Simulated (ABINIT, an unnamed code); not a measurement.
# LiHF2 (C2/m): G0W0 on several meshes in ABINIT, part 2 of 2

Aim: the GW shift of LiHF2 (C2/m) against the k mesh.

ABINIT 10.8.3.22 (patched build); PBEsol and many-body steps on it, plane waves. Known limits of the many-body steps: not at the basis limit; coarse k mesh.

So far. Step 4 (4×4×2): The gap on the mesh goes from 8.41 eV to 12.64 eV, a correction of +4.23 eV. Step 5 (Empty states on the mesh, 6×6×4 mesh, 34 bands): On this mesh the gap is 8.408 eV.

## 6. Screening, 6×6×4 mesh, 30 bands, screening to 114.3 eV

This step: RPA screening on PBEsol, plane waves, norm-conserving pseudopotentials.

Input file run.abi:

```
acell 3*1.0 Angstrom
rprim 
  2.547496000000 -1.534899000000 0.000000000000
  2.547496000000 1.534899000000 0.000000000000
  -2.526944000000 -0.000000000000 4.201520000000
ntypat 3
znucl 3 1 9
natom 4
typat 1 2 3 3
xred 
  0.000000000000 0.000000000000 0.000000000000
  0.000000000000 0.000000000000 0.500000000000
  0.209803000000 0.209803000000 0.750702000000
  0.790197000000 0.790197000000 0.249298000000
pp_dirpath "pseudos"
pseudos "Li.upf, H.upf, F.upf"
ecut 36
ngkpt 6 6 4
nshiftk 1
shiftk 0 0 0
kptopt 1
chksymbreak 0
istwfk *1
occopt 1
irdwfk 1
optdriver 3
nband 30
ecuteps 4.2
inclvkb 2
awtr 1
symchi 1
indata_prefix "in"
outdata_prefix "out"
tmpdata_prefix "tmp"
```

Started as:

```
> abinit run.abi > log
```

Numbers of over 12 decimals in the logs are rounded to 6 here.

The program printed:

```text
.Version 10.8.3.22 of ABINIT. v10.8.2 released Aug 2026.

 Symmetries : space group C2/m (# 12); Bravais mC (1-face-center monocl.)
[... echo of the input left out ...]
== DATASET  1 ==================================================================
-   mpi_nproc: 1, omp_nthreads: -1 (-1 if OMP is not activated)

--- !DatasetInfo
iteration_state: {dtset: 1, }
dimensions: {natom: 4, nkpt: 47, mband: 30, nsppol: 1, nspinor: 1, nspden: 1, mpw: 2327, }
cutoff_energies: {ecut:  36.0, pawecutdg:  -1.0, }
electrons: {nelect:   1.80000000E+01, charge:   0.00000000E+00, occopt:   1.00000000E+00, tsmear:   1.00000000E-02, }

 SCREENING: Calculation of the susceptibility and dielectric matrices

 Based on a program developped by R.W. Godby, V. Olevano, G. Onida, and L. Reining.
 Incorporated in ABINIT by V. Olevano, G.-M. Rignanese, and M. Torrent.
.Using double precision arithmetic ; gwpc =  8

[... cell and pseudopotentials left out ...]
--------------------------------------------------------------------------------

 ==== K-mesh for the wavefunctions ====
 Number of points in the irreducible wedge :    47
[... list of points left out ...]
 Together with  4 symmetry operations and time-reversal symmetry
 yields   144 points in the full Brillouin Zone.

 ==== Q-mesh for the screening function ====
 Number of points in the irreducible wedge :    47
[... list of points left out ...]
 Together with  4 symmetry operations and time-reversal symmetry
 yields   144 points in the full Brillouin Zone.

 setmesh: FFT mesh size selected  =    20x   20x   30
          total number of points  =        12000

 vcoul_init : cutoff-mode = AUXILIARY_FUNCTION
 q-points for optical limit:   1
     1)      0.000010    0.000020    0.000030

- screening: taking advantage of time-reversal symmetry
- Maximum band index for partially occupied states nbvw = 9
- Remaining bands to be divided among processors   nbcw = 21
- Number of bands treated by each node ~21

 Number of electrons calculated from density =   18.0000; Expected =   18.0000
 average of density, n =  0.081179
 r_s =    1.4327
 omega_plasma =   27.4839 [eV]

 calculating chi0 at frequencies [eV] :
  1    0.000000E+00    0.000000E+00
  2    0.000000E+00    2.748392E+01

--------------------------------------------------------------------------------
  q-point number  1        q = ( 0.000000, 0.000000, 0.000000) [r.l.u.]
--------------------------------------------------------------------------------
[... chi0 elements left out ...]
 For q-point:  0.000010 0.000020 0.000030
  dielectric constant =   2.0511
  dielectric constant without local fields =   2.1418

  Average fulfillment of the sum rule on Im[epsilon] for q-point    1 :     30.08  [%]
[... wings left out ...]
  q-point number  2        q = ( 0.166667, 0.000000, 0.000000) [r.l.u.]
--------------------------------------------------------------------------------
[... chi0 elements left out ...]
  Average fulfillment of the sum rule on Im[epsilon] for q-point    2 :     48.41  [%]

 [... 45 further q-points ...]
```

Numbers from this step:

```yaml
eps_infinity_with_local_fields_on_this_mesh_along_the_program_s_q_direction: 2.051
the_same_without_local_fields: 2.142
plasma_frequency: 27.48 eV
plane_waves_in_the_screening_matrix: 89
```

## 7. 6×6×4

This step: G0W0 on PBEsol, plane waves, norm-conserving pseudopotentials.

run.abi: that of step 6 with these lines changed.

```diff
@@ -25,8 +25,17 @@
 irdwfk 1
-optdriver 3
+optdriver 4
 nband 30
+gwcalctyp 0
+ecutsigx 36
+symsigma 1
+nkptgw 2
+kptgw 
+  0.0000000000 0.0000000000 0.5000000000
+  0.0000000000 0.0000000000 0.0000000000
+bdgw 
+  8 11
+  8 11
 ecuteps 4.2
-inclvkb 2
-awtr 1
-symchi 1
+irdscr 1
+ppmodel 1
 indata_prefix "in"
```

Started as:

```
> abinit run.abi > log
```

The program printed:

```text
.Version 10.8.3.22 of ABINIT. v10.8.2 released Aug 2026.

 Symmetries : space group C2/m (# 12); Bravais mC (1-face-center monocl.)
[... echo of the input left out ...]
== DATASET  1 ==================================================================
-   mpi_nproc: 1, omp_nthreads: -1 (-1 if OMP is not activated)

--- !DatasetInfo
iteration_state: {dtset: 1, }
dimensions: {natom: 4, nkpt: 47, mband: 30, nsppol: 1, nspinor: 1, nspden: 1, mpw: 2327, }
cutoff_energies: {ecut:  36.0, pawecutdg:  -1.0, }
electrons: {nelect:   1.80000000E+01, charge:   0.00000000E+00, occopt:   1.00000000E+00, tsmear:   1.00000000E-02, }

 SIGMA: Calculation of the GW corrections

 Based on a program developped by R.W. Godby, V. Olevano, G. Onida, and L. Reining.
 Incorporated in ABINIT by V. Olevano, G.-M. Rignanese, and M. Torrent.
.Using double precision arithmetic ; gwpc =  8

[... cell and pseudopotentials left out ...]
--------------------------------------------------------------------------------

 ==== K-mesh for the wavefunctions ====
 Number of points in the irreducible wedge :    47
[... list of points left out ...]
 Together with  4 symmetry operations and time-reversal symmetry
 yields   144 points in the full Brillouin Zone.

 ==== Q-mesh for screening function ====
 Number of points in the irreducible wedge :    47
[... list of points left out ...]
 Together with  4 symmetry operations and time-reversal symmetry
 yields   144 points in the full Brillouin Zone.

 vcoul_init : cutoff-mode = AUXILIARY_FUNCTION
 q-points for optical limit:   1
     1)      0.000010    0.000020    0.000030
 setmesh: FFT mesh size selected  =    27x   27x   45
          total number of points  =        32805

 Number of electrons calculated from density =   18.0000; Expected =   18.0000
[...]
number of omega for Sigma on real axis              0
 max omega for Sigma on real axis  [eV]           0.00
 zcut for avoiding poles [eV]                     0.10

 EPSILON^-1 parameters (SCR file):
 dimension of the eps^-1 matrix on file             89
 dimension of the eps^-1 matrix used                89
 number of plane-waves for wavefunctions          2327
 number of bands                                    30
 number of q-points in IBZ                          47
 number of frequencies                               2
 number of real frequencies                          1
 number of imag frequencies                          1

 matrix elements of self-energy operator (all in [eV])

 Perturbative Calculation

--- !SelfEnergy_ee
iteration_state: {dtset: 1, }
kpoint     : [   0.000,    0.000,    0.500, ]
spin       : 1
KS_gap     :    9.591
QP_gap     :   14.222
Delta_QP_KS:    4.631
data: !SigmaeeData |
     Band     E0 <VxcDFT>   SigX SigC(E0)      Z dSigC/dE  Sig(E)    E-E0       E
        8  -2.711 -22.449 -30.577   4.941   0.832  -0.202 -25.102  -2.653  -5.364
        9  -2.601 -22.716 -30.841   4.981   0.832  -0.202 -25.331  -2.615  -5.216
       10   6.990 -10.436  -5.719  -2.471   0.897  -0.114  -8.421   2.016   9.006
[...]
--- !SelfEnergy_ee
iteration_state: {dtset: 1, }
kpoint     : [   0.000,    0.000,    0.000, ]
spin       : 1
KS_gap     :    8.531
QP_gap     :   12.746
Delta_QP_KS:    4.215
data: !SigmaeeData |
     Band     E0 <VxcDFT>   SigX SigC(E0)      Z dSigC/dE  Sig(E)    E-E0       E
[...]
10   5.807 -10.781  -6.181  -2.502   0.899  -0.112  -8.895   1.886   7.693
       11  10.146  -8.563  -3.456  -2.747   0.903  -0.107  -6.432   2.131  12.277

== END DATASET(S) ==============================================================
================================================================================

 -outvars: echo values of variables after computation  --------
           etotal      0.0000000000E+00
            nband          30
             nkpt          47
          spgroup          12
 [... the other variables as echoed above ...]

 Calculation completed.
```

This step gave:

| Property | Result |
| --- | --- |
| G0W0 gap on the points computed | 12.75 eV |
| starting gap on the mesh | 8.408 eV |
| k of the valence top | 0, 0, 0 |
| k of the conduction bottom | 0, 0, 0 |
| Z at the valence top | 0.836 |
| Z at the conduction bottom | 0.899 |
| least direct G0W0 gap on the computed points | 12.75 eV |

Against G0W0 in ABINIT (4×4×2 mesh, 30 bands, screening to 114.3 eV, Godby-Needs plasmon pole), the gap moves by +0.111 eV.

## 8. Side by side

```
  run   mesh  bands  screening cutoff (eV)  DFT gap (eV)  gap on the mesh (eV)  direct (eV)  ε∞ used
4×4×2  4×4×2     30                  114.3         8.408                12.635       12.635     2.05
6×6×4  6×6×4     30                  114.3         8.408                12.746       12.746     2.05
```

## 9. What came out

| Property | Result |
| --- | --- |
| 4×4×2 | 12.635 eV |
| 6×6×4 | 12.746 eV |
| known limits | not at the basis limit; coarse k mesh |

In words: 6×6×4: +0.111 eV against 4×4×2. Bands and cutoff are finite, so the gap is not at the basis limit. The miss can reach some tenths of an eV and take either sign; the mesh is an error of its own. In the G0W0 runs levels were corrected at 2 k points alone, so a gap called «on the mesh» is the least over those, and an edge elsewhere would be missed. The 4×4×2 mesh is coarse for this cell, which bears on the long-range parts of exchange and screening.

[Paths, hosts, dates, memory and timing lines, banners, echoed tables and standing remarks are left out of the program output.]

[Logs are printed without paths, hosts, clocks, repeated set-up lines and the standing remarks that a program may print on its own settings, such as how far it seeks lower states.]

[Runs of the session that timed out or met a known fault of the program may be left out.]

[Hosts, paths, dates, database ids (printed as entryN), source tags and the programs' standing remarks are cut or masked in the printed files.]

[G0W0 gaps are taken among the corrected bands and points alone; a level outside them can change the order at an edge.]

[Where the unnamed code stands beside ABINIT at settings called matched, ABINIT's density can come from a denser mesh and the files from another edition; pairs whose starting gaps differed by over 0.03 eV were left out, so agreement reads better than it is.]
